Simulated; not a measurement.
# Li2HfN2 (P-3m1): what size, symmetry and threads cost in G0W0

How does the cost of G0W0 grow with the cell? The test case is Li2HfN2 (P-3m1).

Main program and level: unnamed code; G0W0 on LDA, plane waves, PAW.

### 1. Starting point

Symmetry: P-3m1, No. 164, trigonal system. Conventional cell: a = 3.237 Å, b = 3.237 Å, c = 5.424 Å, α = 90.00°, β = 90.00°, γ = 120.00°. Li has 4 N at 2.07 to 2.15 Å and 3 Li at 2.26 Å nearest. Nearest to Hf lie 6 N at 2.22 Å. Nearest to N lie 4 Li at 2.07 to 2.15 Å and 3 Hf at 2.22 Å. Farther neighbours and most contacts between anions are not listed.

Structure file:

```cif
data_structure
_symmetry_space_group_name_H-M 'P 1'
_symmetry_Int_Tables_number 1
_cell_length_a 3.2371
_cell_length_b 3.2371
_cell_length_c 5.4236
_cell_angle_alpha 90.000
_cell_angle_beta 90.000
_cell_angle_gamma 120.000
_cell_volume 49.22
loop_
_atom_site_label
_atom_site_type_symbol
_atom_site_fract_x
_atom_site_fract_y
_atom_site_fract_z
_atom_site_occupancy
Li1 Li 0.66667 0.33333 0.38279 1
Li2 Li 0.33333 0.66667 0.61721 1
Hf3 Hf 0.00000 0.00000 0.00000 1
N4 N 0.66667 0.33333 0.77938 1
N5 N 0.33333 0.66667 0.22062 1
```

The cell and positions are those that the Materials Project relaxed with its own functionals (PBE, PBE+U or r2SCAN), kept fixed. Spin-orbit coupling is left out unless a step names it. The default PAW set here is soft_2. Its files were made with PBE.

### 2. 5 atoms (1×1×1 cells), 6×6×2 mesh

Now the one-shot GW correction: screening in the RPA, then the self-energy of the levels asked for.

Input file input.yaml:

```yaml
crystal:
  lattice:
    - [3.2371209533, 0.0, 0.0]
    - [-1.6185604767, 2.8034289807, 0.0]
    - [0.0, 0.0, 5.42359518]
  atoms:
    - { symbol: Li, position: [0.66666667, 0.33333333, 0.38278857] }
    - { symbol: Li, position: [0.33333333, 0.66666667, 0.61721143] }
    - { symbol: Hf, position: [0.0, 0.0, 0.0] }
    - { symbol: "N", position: [0.66666667, 0.33333333, 0.77938486] }
    - { symbol: "N", position: [0.33333333, 0.66666667, 0.22061514] }
kpoints:
  mp_grid: { grid: [6, 6, 2] }
hamiltonian:
  xc: lda
scf:
  occupations: { method: fixed }
gw:
  n_empty_bands: 51
  ecut_chi: 60.0
  qp_bands: [v1, c1]
  qp_kpoints: band_edges
  screening: { model: contour_deformation }
```

On the command line:

```console
dft run input.yaml --threads 16 --pin off --max-ram 36864MiB --backend cpu --events-out ev --progress --plain --runs-dir out
```

Numbers of over 12 decimals in the logs are rounded to 6 here.

The log of the run:

```text
Engine: dft, aarch64-unknown-linux-gnu
Pseudopotentials: kind: paw
Pseudopotential: Li, paw, valence charge 3, recommended cutoff 420 eV (normal), Li.paw
Pseudopotential: Hf, paw, valence charge 26, recommended cutoff 420 eV (normal), Hf.paw
Pseudopotential: N, paw, valence charge 5, recommended cutoff 420 eV (normal), N.paw
Functional definition: SPW92
  exchange = slater_x
  correlation = pw_c
Crystal: 5 atoms, lattice volume = 49.219 Å³
Basis set: ecut = 420 eV, 967 PW (Γ)
Bands: 26, of which v1, the nominal top of the filled ones, is band 21 counted from 1 (20 counted from 0)
Symmetry: 12 space group operations
Space group: P-3m1 (ITA 164), of the structure as read, at distance tolerance 3.7e-5 Å
k-points: 14 of 72
Non-local potential: Li, projectors of the file, l = 0: 3, l = 1: 2, l = 2: 1
Non-local potential: Hf, projectors of the file, l = 0: 3, l = 1: 2, l = 2: 2, l = 3: 3
Non-local potential: N, projectors of the file, l = 0: 2, l = 1: 2, l = 2: 1
PAW form: soft (Blöchl's): semilocal exchange-correlation on the pseudo side does not see the compensation charge
PAW frozen core: Hf, regenerated for the run's functional, and the local potential with it (the file was generated under x = pbe(κ = 0.804, μ = 0.219515), c = pbe(β = 0.066725))
PAW frozen core: N, regenerated for the run's functional, and the local potential with it (the file was generated under x = pbe(κ = 0.804, μ = 0.219515), c = pbe(β = 0.066725))
PAW one-centre angular grid: Li, 110 points (default); XC on 64 Gauss nodes
PAW one-centre angular grid: Hf, 590 points (default); XC on 64 Gauss nodes
PAW one-centre angular grid: N, 110 points (default); XC on 64 Gauss nodes
Initial density: superposition of atomic densities (neutral atoms: chi_scale 0, normalization atom), corrected by the library's trained network
Initial wavefunctions: pseudopotential atomic-orbital guess
Functional: x = slater, c = lda
SCF iter   1: F=—  HF=-16634.609822 eV  |F-HF|=—  |Δ(HF+E_count)|=         —  Δρ=1.33e-2  dr2=9.60e-2  ethr=1.77e-3  ⟨swp⟩=3.9  Hψ=1156  notcnv=0  defer=31
preconditioner: auto → Resta (q_TF=auto, 2.657 Å⁻¹)  ε∞=4.6  [insulator: Δε(μ)=1.585 eV  Ē_g=16.707 eV  n_scr=22 (ndim 8)  ℏωp=31.8 eV  f_vac=0.016  ε∞_Penn≈4.6]
SCF iter   2: F=—  HF=-16634.580480 eV  |F-HF|=—  |Δ(HF+E_count)|=   2.93e-2  Δρ=4.38e-3  dr2=3.22e-3  ethr=2.29e-4  ⟨swp⟩=2.1  Hψ=577  notcnv=0  defer=40
SCF iter   3: F=—  HF=-16634.578233 eV  |F-HF|=—  |Δ(HF+E_count)|=   2.25e-3  Δρ=2.02e-3  dr2=1.08e-3  ethr=7.68e-6  ⟨swp⟩=2.0  Hψ=660  notcnv=0  defer=40
SCF iter   4: F=—  HF=-16634.577789 eV  |F-HF|=—  |Δ(HF+E_count)|=   4.44e-4  Δρ=6.00e-4  dr2=1.32e-4  ethr=2.56e-6  ⟨swp⟩=2.0  Hψ=650  notcnv=0  defer=38
SCF iter   5: F=—  HF=-16634.577720 eV  |F-HF|=—  |Δ(HF+E_count)|=   6.93e-5  Δρ=2.36e-4  dr2=2.38e-5  ethr=3.14e-7  ⟨swp⟩=2.1  Hψ=551  notcnv=0  defer=14
SCF iter   6: F=—  HF=-16634.577716 eV  |F-HF|=—  |Δ(HF+E_count)|=   3.78e-6  Δρ=3.87e-5  dr2=6.46e-7  ethr=5.67e-8  ⟨swp⟩=2.0  Hψ=628  notcnv=0  defer=14
SCF iter   7: F=-16634.577716 eV  HF=-16634.577716 eV  |F-HF|=5.68e-8  |Δ(HF+E_count)|=   1.71e-8  Δρ=1.05e-5  dr2=7.19e-8  ethr=2.38e-10  ⟨swp⟩=8.6  Hψ=1416  notcnv=0
SCF 1 converged in 7 iterations: F = -16634.577716 eV  dr2 = 7.19e-8
[...]
NSCF: frozen V_eff on 14 k-points
G₀W₀ screening: q 1/14
[... further progress lines ...]
SCF converged after 7 iterations
Free energy (F): -16634.577716 eV
Harris-Foulkes:  -16634.577716 eV  (|F-HF|=5.68e-8)
Internal energy: -16634.577716 eV  (E = F + TS)
E sigma→0 (E₀):  -16634.577716 eV
Fermi energy:    12.079359 eV
--- Per-component energies (eV) ---
  E_band       = -197.998069
  E_kinetic    = 730.139986
  E_local      = -7425.556375  (includes V_loc(G=0)·N_el)
  E_nonlocal   = -1203.887340
  E_hartree    = 3399.522704
  E_xc         = -440.058535
  E_vxc        = -449.348758  (∫ρ·V_xc dr)
  E_paw        = -6958.945131  (= ΣΔE_a)
  E_vpaw       = 1351.600611  (= ΣTr[D̂ρ^β])
  E_aug_tail   = 0.000228  (compensation charges beyond the density's cutoff)
  E_ewald      = -4738.410584
  E_core_change = 2.617331  (= ΣΔE_core)
  E_smearing   = -0.000000  (= −TS)
  E_closure    = 0.000000  (closes the sum)
  Σ components = -16634.577716   (vs F -16634.577716, Δ=0.00e0)
--- Band table (eV; the first three rows and the last of 14) ---
  k-point 0: bands = [... 17 lower, 9.1602, 11.6748, 12.0794, 12.0794, 15.4471, 15.4471, 15.8637, 16.7234, ... 1 higher]
  k-point 1: bands = [... 17 lower, 9.2345, 10.0376, 11.8763, 11.8763, 15.3571, 15.3571, 16.3523, 18.4001, ... 1 higher]
  k-point 2: bands = [... 17 lower, 9.3813, 10.4737, 11.4547, 11.7716, 15.0574, 16.2377, 16.3799, 17.5058, ... 1 higher]
  k-point 13: bands = [... 17 lower, 8.5800, 9.5922, 9.9907, 9.9907, 16.1309, 16.5867, 16.5867, 17.8900, ... 1 higher]
--- G₀W₀: contour deformation, 6 samples at zero and on the imaginary axis and 1 off it, 72 q-points, 51 empty bands' worth ---
  eigenvalues of the whole cell's RPA ε∞ on this k-mesh (on a slab, of 1 + 4πα/V) = 5.1073, 9.0717, 9.0717; static W/v taken at q = 0 is 0.144289
  bands read: the sum over 72 bands ends inside a degenerate multiplet in 2 slots, whose members it reads at an even weight; the widest, k=1: bands 72 to 73 (counted from 1) at 1/2 each
  gw.qp_kpoints: band_edges: 8 of 14 stored k-points solved, in 1 pass; an edge of the gap read off the rows below is read off those points alone
    valence top: of the k-points left out ik 8 came nearest to being solved in a further pass, in band 21 (counted from 1, as in the quasiparticle table): it holds the edge there only if its correction is more favourable than any solved in that band by at least 0.574 eV; those differ by 0.181 eV
    conduction bottom: of the k-points left out ik 11 came nearest to being solved in a further pass, in band 22 (counted from 1, as in the quasiparticle table): it holds the edge there only if its correction is more favourable than any solved in that band by at least 1.026 eV; those differ by 0.275 eV
    ik  band        ε_KS         Σx   Σc(E_QP)       V_xc       Z   E_QP_lin       E_QP  E_QP is
     0    21     12.0794   -21.6324     3.2456   -18.6541  0.7604    12.3457    12.3466  root
     0    22     15.4471   -11.6062    -4.6290   -17.6059  0.7854    16.8546    16.8178  root
     1    21     11.8763   -21.3629     3.2789   -18.3161  0.7592    12.1077    12.1085  root
     1    22     15.3571   -11.4309    -4.5850   -17.3663  0.7869    16.7421    16.7075  root
     2    21     11.7716   -21.1728     3.3809   -17.9987  0.7553    11.9778    11.9784  root
     2    22     15.0574   -11.1509    -4.3360   -16.7540  0.7860    16.3527    16.3245  root
     3    21     11.3341   -20.7802     3.2085   -17.7603  0.7579    11.5222    11.5227  root
     3    22     14.8392   -11.0135    -4.0826   -16.2978  0.7897    16.0639    16.0410  root
     4    21     11.1757   -20.8062     3.5049   -17.3976  0.7512    11.2718    11.2720  root
     4    22     14.3427   -11.0883    -3.8484   -16.1029  0.7872    15.5293    15.5087  root
     5    21     11.1052   -21.1544     3.4151   -17.8916  0.7553    11.2572    11.2576  root
     5    22     14.0481   -10.3322    -3.8483   -15.2757  0.7943    15.1598    15.1433  root
     6    21     10.8394   -20.8790     3.5520   -17.4130  0.7521    10.9253    10.9254  root
     6    22     14.0391   -11.2895    -3.5768   -15.9932  0.7866    15.1834    15.1660  root
     7    21     11.2534   -21.4808     3.5059   -18.1273  0.7553    11.4054    11.4058  root
     7    22     13.8361   -10.5294    -3.8153   -15.4667  0.7928    14.9752    14.9581  root
```

Elapsed: 3 s, on 16 threads of Arm Neoverse V2, shared host; peak memory 0.46 GiB; 28 s of CPU time.

This step gave:

```yaml
bands_summed: 72
rpa_eps_infinity_on_this_mesh_eigenvalues: 5.107, 9.072, 9.072
plane_waves_in_the_screening_matrix: 43
q_points_in_the_mesh: 72
g0w0_gap_on_the_mesh: 2.611 eV
k_of_the_valence_top: 0, 0, 0
k_of_the_conduction_bottom: 0, -0.5, -0.5
starting_gap_on_the_mesh: 1.757 eV
z_at_the_valence_top: 0.7604
z_at_the_conduction_bottom: 0.7928
least_direct_g0w0_gap_on_the_computed_points: 3.552 eV
```

The gap on the mesh goes from 1.76 eV to 2.61 eV, a correction of +0.85 eV. Between the two edge states, bare exchange in place of the xc potential would open the gap by 7.92 eV, and correlation takes back 7.06 eV.

### 3. No symmetry, 6×6×2 mesh

input.yaml, as its differences from that of step 2:

```diff
@@ -11,2 +11,3 @@
     - { symbol: "N", position: [0.33333333, 0.66666667, 0.22061514] }
+  symmetry: { detect: false }
 kpoints:
```

The log of the run:

```text
[...]
Crystal: 5 atoms, lattice volume = 49.219 Å³
Basis set: ecut = 420 eV, 967 PW (Γ)
Bands: 26, of which v1, the nominal top of the filled ones, is band 21 counted from 1 (20 counted from 0)
Symmetry: 1 space group operations
k-points: 40 of 72 (time reversal used)
[...]
5    22     14.0481   -10.3322    -3.8483   -15.2757  0.7943    15.1598    15.1433  root
[...]
38    21     10.8394   -20.8790     3.5520   -17.4130  0.7521    10.9253    10.9254  root
    38    22     14.0391   -11.2895    -3.5768   -15.9932  0.7866    15.1834    15.1660  root
    39    21     11.2534   -21.4808     3.5059   -18.1273  0.7553    11.4054    11.4058  root
    39    22     13.8361   -10.5294    -3.8153   -15.4667  0.7928    14.9752    14.9581  root
[key lines of the parts left out:]
SCF converged after 7 iterations
Free energy (F): -16634.577716 eV
Fermi energy:    12.079359 eV
```

Elapsed: 14 s, on 16 threads; peak memory 0.71 GiB; 2.4 min of CPU time.

This step gave:

```
bands summed                                 : 72
RPA ε∞ on this mesh (eigenvalues)            : 5.107, 9.072, 9.072
plane waves in the screening matrix          : 43
G0W0 gap on the mesh                         : 2.611 eV
k of the valence top                         : 0, 0, 0
k of the conduction bottom                   : -0.5, -0.5, -0.5
starting gap on the mesh                     : 1.757 eV
least direct G0W0 gap on the computed points : 3.552 eV
```

Against the run with 6×6×2 mesh, 51 empty bands, screening to 60 eV, the gap moves by +0.000 eV.

### 4. 1 thread, 6×6×2 mesh

input.yaml, as its differences from that of step 3:

```diff
@@ -11,3 +11,2 @@
     - { symbol: "N", position: [0.33333333, 0.66666667, 0.22061514] }
-  symmetry: { detect: false }
 kpoints:
```

On the command line:

```console
dft run input.yaml --threads 1 --pin off --max-ram 36864MiB --backend cpu --events-out ev --progress --plain --runs-dir out
```

The log of the run:

```text
[...]
Crystal: 5 atoms, lattice volume = 49.219 Å³
Basis set: ecut = 420 eV, 967 PW (Γ)
Bands: 26, of which v1, the nominal top of the filled ones, is band 21 counted from 1 (20 counted from 0)
Symmetry: 12 space group operations
[...]
k-points: 14 of 72
[...]
3    22     14.8392   -11.0135    -4.0826   -16.2978  0.7897    16.0639    16.0410  root
[...]
6    21     10.8394   -20.8790     3.5520   -17.4130  0.7521    10.9253    10.9254  root
     6    22     14.0391   -11.2895    -3.5768   -15.9932  0.7866    15.1834    15.1660  root
     7    21     11.2534   -21.4808     3.5059   -18.1273  0.7553    11.4054    11.4058  root
     7    22     13.8361   -10.5294    -3.8153   -15.4667  0.7928    14.9752    14.9581  root
[key lines of the parts left out:]
SCF converged after 7 iterations
Free energy (F): -16634.577716 eV
Fermi energy:    12.079359 eV
```

Wall time 18 s (1 thread); peak memory 0.31 GiB.

Numbers from this step:

- bands summed: 72
- RPA ε∞ on this mesh (eigenvalues): 5.107, 9.072, 9.072
- plane waves in the screening matrix: 43
- G0W0 gap on the mesh: 2.611 eV
- k of the valence top: 0, 0, 0
- k of the conduction bottom: 0, -0.5, -0.5
- starting gap on the mesh: 1.757 eV
- least direct G0W0 gap on the computed points: 3.552 eV

Against the run with 6×6×2 mesh, 51 empty bands, screening to 60 eV, the gap moves by +0.000 eV.

### 5. 2 threads, 6×6×2 mesh

input.yaml is that of step 4.

On the command line:

```console
dft run input.yaml --threads 2 --pin off --max-ram 36864MiB --backend cpu --events-out ev --progress --plain --runs-dir out
```

The log of the run:

```text
[...]
Crystal: 5 atoms, lattice volume = 49.219 Å³
Basis set: ecut = 420 eV, 967 PW (Γ)
Bands: 26, of which v1, the nominal top of the filled ones, is band 21 counted from 1 (20 counted from 0)
Symmetry: 12 space group operations
[...]
k-points: 14 of 72
[...]
3    22     14.8392   -11.0135    -4.0826   -16.2978  0.7897    16.0639    16.0410  root
[...]
6    21     10.8394   -20.8790     3.5520   -17.4130  0.7521    10.9253    10.9254  root
     6    22     14.0391   -11.2895    -3.5768   -15.9932  0.7866    15.1834    15.1660  root
     7    21     11.2534   -21.4808     3.5059   -18.1273  0.7553    11.4054    11.4058  root
     7    22     13.8361   -10.5294    -3.8153   -15.4667  0.7928    14.9752    14.9581  root
[key lines of the parts left out:]
SCF converged after 7 iterations
Free energy (F): -16634.577716 eV
Fermi energy:    12.079359 eV
```

Elapsed: 9.6 s, on 2 threads; peak memory 0.31 GiB.

This step gave:

* bands summed: 72
* RPA ε∞ on this mesh (eigenvalues): 5.107, 9.072, 9.072
* plane waves in the screening matrix: 43
* G0W0 gap on the mesh: 2.611 eV
* k of the valence top: 0, 0, 0
* k of the conduction bottom: 0, -0.5, -0.5
* starting gap on the mesh: 1.757 eV
* least direct G0W0 gap on the computed points: 3.552 eV

Against the run with 6×6×2 mesh, 51 empty bands, screening to 60 eV, the gap moves by +0.000 eV.

### 6. 4 threads, 6×6×2 mesh

input.yaml is that of step 5.

On the command line:

```console
dft run input.yaml --threads 4 --pin off --max-ram 36864MiB --backend cpu --events-out ev --progress --plain --runs-dir out
```

The log of the run:

```text
[...]
Crystal: 5 atoms, lattice volume = 49.219 Å³
Basis set: ecut = 420 eV, 967 PW (Γ)
Bands: 26, of which v1, the nominal top of the filled ones, is band 21 counted from 1 (20 counted from 0)
Symmetry: 12 space group operations
[...]
k-points: 14 of 72
[...]
3    22     14.8392   -11.0135    -4.0826   -16.2978  0.7897    16.0639    16.0410  root
[...]
6    21     10.8394   -20.8790     3.5520   -17.4130  0.7521    10.9253    10.9254  root
     6    22     14.0391   -11.2895    -3.5768   -15.9932  0.7866    15.1834    15.1660  root
     7    21     11.2534   -21.4808     3.5059   -18.1273  0.7553    11.4054    11.4058  root
     7    22     13.8361   -10.5294    -3.8153   -15.4667  0.7928    14.9752    14.9581  root
[key lines of the parts left out:]
SCF converged after 7 iterations
Free energy (F): -16634.577716 eV
Fermi energy:    12.079359 eV
```

Wall time 5.9 s (4 threads); peak memory 0.33 GiB.

Numbers from this step:

| Quantity | Value |
| --- | --- |
| bands summed | 72 |
| RPA ε∞ on this mesh (eigenvalues) | 5.107, 9.072, 9.072 |
| plane waves in the screening matrix | 43 |
| G0W0 gap on the mesh | 2.611 eV |
| k of the valence top | 0, 0, 0 |
| k of the conduction bottom | 0, -0.5, -0.5 |
| starting gap on the mesh | 1.757 eV |
| least direct G0W0 gap on the computed points | 3.552 eV |

Against the run with 6×6×2 mesh, 51 empty bands, screening to 60 eV, the gap moves by +0.000 eV.

### 7. 8 threads, 6×6×2 mesh

input.yaml is that of step 6.

On the command line:

```console
dft run input.yaml --threads 8 --pin off --max-ram 36864MiB --backend cpu --events-out ev --progress --plain --runs-dir out
```

The log of the run:

```text
[...]
Crystal: 5 atoms, lattice volume = 49.219 Å³
Basis set: ecut = 420 eV, 967 PW (Γ)
Bands: 26, of which v1, the nominal top of the filled ones, is band 21 counted from 1 (20 counted from 0)
Symmetry: 12 space group operations
[...]
k-points: 14 of 72
[...]
3    22     14.8392   -11.0135    -4.0826   -16.2978  0.7897    16.0639    16.0410  root
[...]
6    21     10.8394   -20.8790     3.5520   -17.4130  0.7521    10.9253    10.9254  root
     6    22     14.0391   -11.2895    -3.5768   -15.9932  0.7866    15.1834    15.1660  root
     7    21     11.2534   -21.4808     3.5059   -18.1273  0.7553    11.4054    11.4058  root
     7    22     13.8361   -10.5294    -3.8153   -15.4667  0.7928    14.9752    14.9581  root
[key lines of the parts left out:]
SCF converged after 7 iterations
Free energy (F): -16634.577716 eV
Fermi energy:    12.079359 eV
```

Wall time 3.9 s (8 threads); peak memory 0.38 GiB; 22 s of CPU time.

This step gave:

- bands summed: 72
- RPA ε∞ on this mesh (eigenvalues): 5.107, 9.072, 9.072
- plane waves in the screening matrix: 43
- G0W0 gap on the mesh: 2.611 eV
- k of the valence top: 0, 0, 0
- k of the conduction bottom: 0, -0.5, -0.5
- starting gap on the mesh: 1.757 eV
- least direct G0W0 gap on the computed points: 3.552 eV

Against the run with 6×6×2 mesh, 51 empty bands, screening to 60 eV, the gap moves by +0.000 eV.

### 8. 10 atoms (2×1×1 cells), 3×6×2 mesh

Input file input.yaml:

```yaml
crystal:
  lattice:
    - [6.4742419066, 0.0, 0.0]
    - [-1.6185604767, 2.8034289807, 0.0]
    - [0.0, 0.0, 5.42359518]
  atoms:
    - { symbol: Li, position: [0.333333335, 0.33333333, 0.38278857] }
    - { symbol: Li, position: [0.166666665, 0.66666667, 0.61721143] }
    - { symbol: Hf, position: [0.0, 0.0, 0.0] }
    - { symbol: "N", position: [0.333333335, 0.33333333, 0.77938486] }
    - { symbol: "N", position: [0.166666665, 0.66666667, 0.22061514] }
    - { symbol: Li, position: [0.833333335, 0.33333333, 0.38278857] }
    - { symbol: Li, position: [0.666666665, 0.66666667, 0.61721143] }
    - { symbol: Hf, position: [0.5, 0.0, 0.0] }
    - { symbol: "N", position: [0.833333335, 0.33333333, 0.77938486] }
    - { symbol: "N", position: [0.666666665, 0.66666667, 0.22061514] }
kpoints:
  mp_grid: { grid: [3, 6, 2] }
hamiltonian:
  xc: lda
scf:
  occupations: { method: fixed }
gw:
  n_empty_bands: 102
  ecut_chi: 60.0
  qp_bands: [v1, c1]
  qp_kpoints: band_edges
  screening: { model: contour_deformation }
```

On the command line:

```console
dft run input.yaml --threads 16 --pin off --max-ram 36864MiB --backend cpu --events-out ev --progress --plain --runs-dir out
```

The log of the run:

```text
[...]
Crystal: 10 atoms, lattice volume = 98.439 Å³
Basis set: ecut = 420 eV, 1923 PW (Γ)
Bands: 52, of which v1, the nominal top of the filled ones, is band 42 counted from 1 (41 counted from 0)
Symmetry: 8 space group operations
[...]
k-points: 16 of 36
[...]
4    43     14.3426   -11.0883    -3.8491   -16.1029  0.7872    15.5289    15.5081  root
[...]
8    42     11.7715   -21.1729     3.3807   -17.9987  0.7553    11.9774    11.9780  root
     8    43     14.3426   -11.0883    -3.8490   -16.1029  0.7872    15.5291    15.5082  root
     9    42     11.3340   -20.7803     3.2084   -17.7603  0.7579    11.5219    11.5224  root
     9    43     14.0481   -10.3322    -3.8485   -15.2758  0.7943    15.1600    15.1431  root
[key lines of the parts left out:]
SCF converged after 8 iterations
Free energy (F): -33269.155432 eV
Fermi energy:    12.079202 eV
```

The job ended after 13 s (16 threads; peak memory 1.2 GiB; 2.3 min of CPU time).

This step gave:

```yaml
bands_summed: 144
rpa_eps_infinity_on_this_mesh_eigenvalues: 5.107, 9.071, 9.071
plane_waves_in_the_screening_matrix: 93
g0w0_gap_on_the_mesh: 2.611 eV
k_of_the_valence_top: 0, 0, 0
k_of_the_conduction_bottom: 0, -0.5, -0.5
starting_gap_on_the_mesh: 1.757 eV
least_direct_g0w0_gap_on_the_computed_points: 2.819 eV
```

The gap on the mesh goes from 1.76 eV to 2.61 eV, a correction of +0.85 eV. Between the two edge states, bare exchange in place of the xc potential would open the gap by 7.92 eV, and correlation takes back 7.06 eV.

[end of part 1 of 2]

[Paths, hosts, dates, memory and timing lines, banners, echoed tables and standing remarks are left out of the program output.]

[Logs are printed without paths, hosts, clocks, repeated set-up lines and the standing remarks that a program may print on its own settings, such as how far it seeks lower states.]

[Runs of the session that timed out or met a known fault of the program may be left out.]

[Cells called generated may have been cut or substituted from an entry of the Crystallography Open Database or the Materials Project.]

[Hosts, paths, dates, database ids (printed as entryN), source tags and the programs' standing remarks are cut or masked in the printed files.]
